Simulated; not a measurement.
# Calculated records

```xyz
22
Lattice="6.262 0.000 0.000 0.000 7.443 0.000 0.000 0.000 7.521" Properties=species:S:1:pos:R:3 pbc="T T T" subject="Magnetic state of MnC4N6 from several starts" method="PBEsol with U = 4 eV on Mn d; plane-wave spin-polarised DFT, collinear, default PAW files, self-consistent single point (and 2 further levels or steps)" program="unnamed code" settings_of_one_run="cutoff 420 eV, 6×4×4 k-mesh, Fermi-Dirac occupations, smearing width 0.1 eV, start orbitals atoms, PAW set soft 2" cost="4 runs, 2.1 min in all on 16 threads of Arm Neoverse V2, shared host (the runs of this entry)" notes="In doubt: couplings from runs with rigid moments are approximate, which bears on exchange couplings and what follows from them; warnings of the run leave room for a lower electronic state (in some of the runs), so energies may not be the lowest and differences between runs may mislead. Functional: PBEsol with U = 4 eV on Mn d. The cell is a computed entry of a database, at its computed volume; whether it is the phase that this substance takes at low temperature was not checked, so the results belong to this structure alone." lowest_state_found="antiferromagnetic (initial antiferro +−)" largest_site_moment_in_that_state="4.19 μB" net_moment_a_cell_in_that_state="0 μB" next_state="ferromagnetic, 6.71 meV a magnetic atom higher"
Mn    0.000    0.000    0.000
Mn    3.131    3.722    3.761
C     4.626    1.089    2.625
C     4.626    1.089    4.896
C     1.495    2.632    6.386
C     1.636    6.354    2.625
C     4.766    4.811    1.136
C     1.636    6.354    4.896
C     1.495    2.632    1.136
C     4.766    4.811    6.386
N     1.318    6.741    1.561
N     4.449    4.424    5.321
N     1.084    2.132    0.000
N     1.318    6.741    5.960
N     1.812    3.020    2.200
N     2.047    5.853    3.761
N     1.812    3.020    5.321
N     4.943    0.702    5.960
N     5.178    5.312    0.000
N     4.943    0.702    1.561
N     4.214    1.590    3.761
N     4.449    4.424    2.200
```

[Logs and program files are shortened in this print: banners, set-up blocks, solver, clock and traceback lines can be left out without a mark of their own.]

[Logs are printed without paths, hosts, clocks, repeated set-up lines and the standing remarks that a program may print on its own settings, such as how far it seeks lower states.]

[Hosts, paths, dates, database ids (printed as entryN), source tags and the programs' standing remarks are cut or masked in the printed files.]

[Where a cell is said to come from a database of computed structures, the database is the Materials Project.]
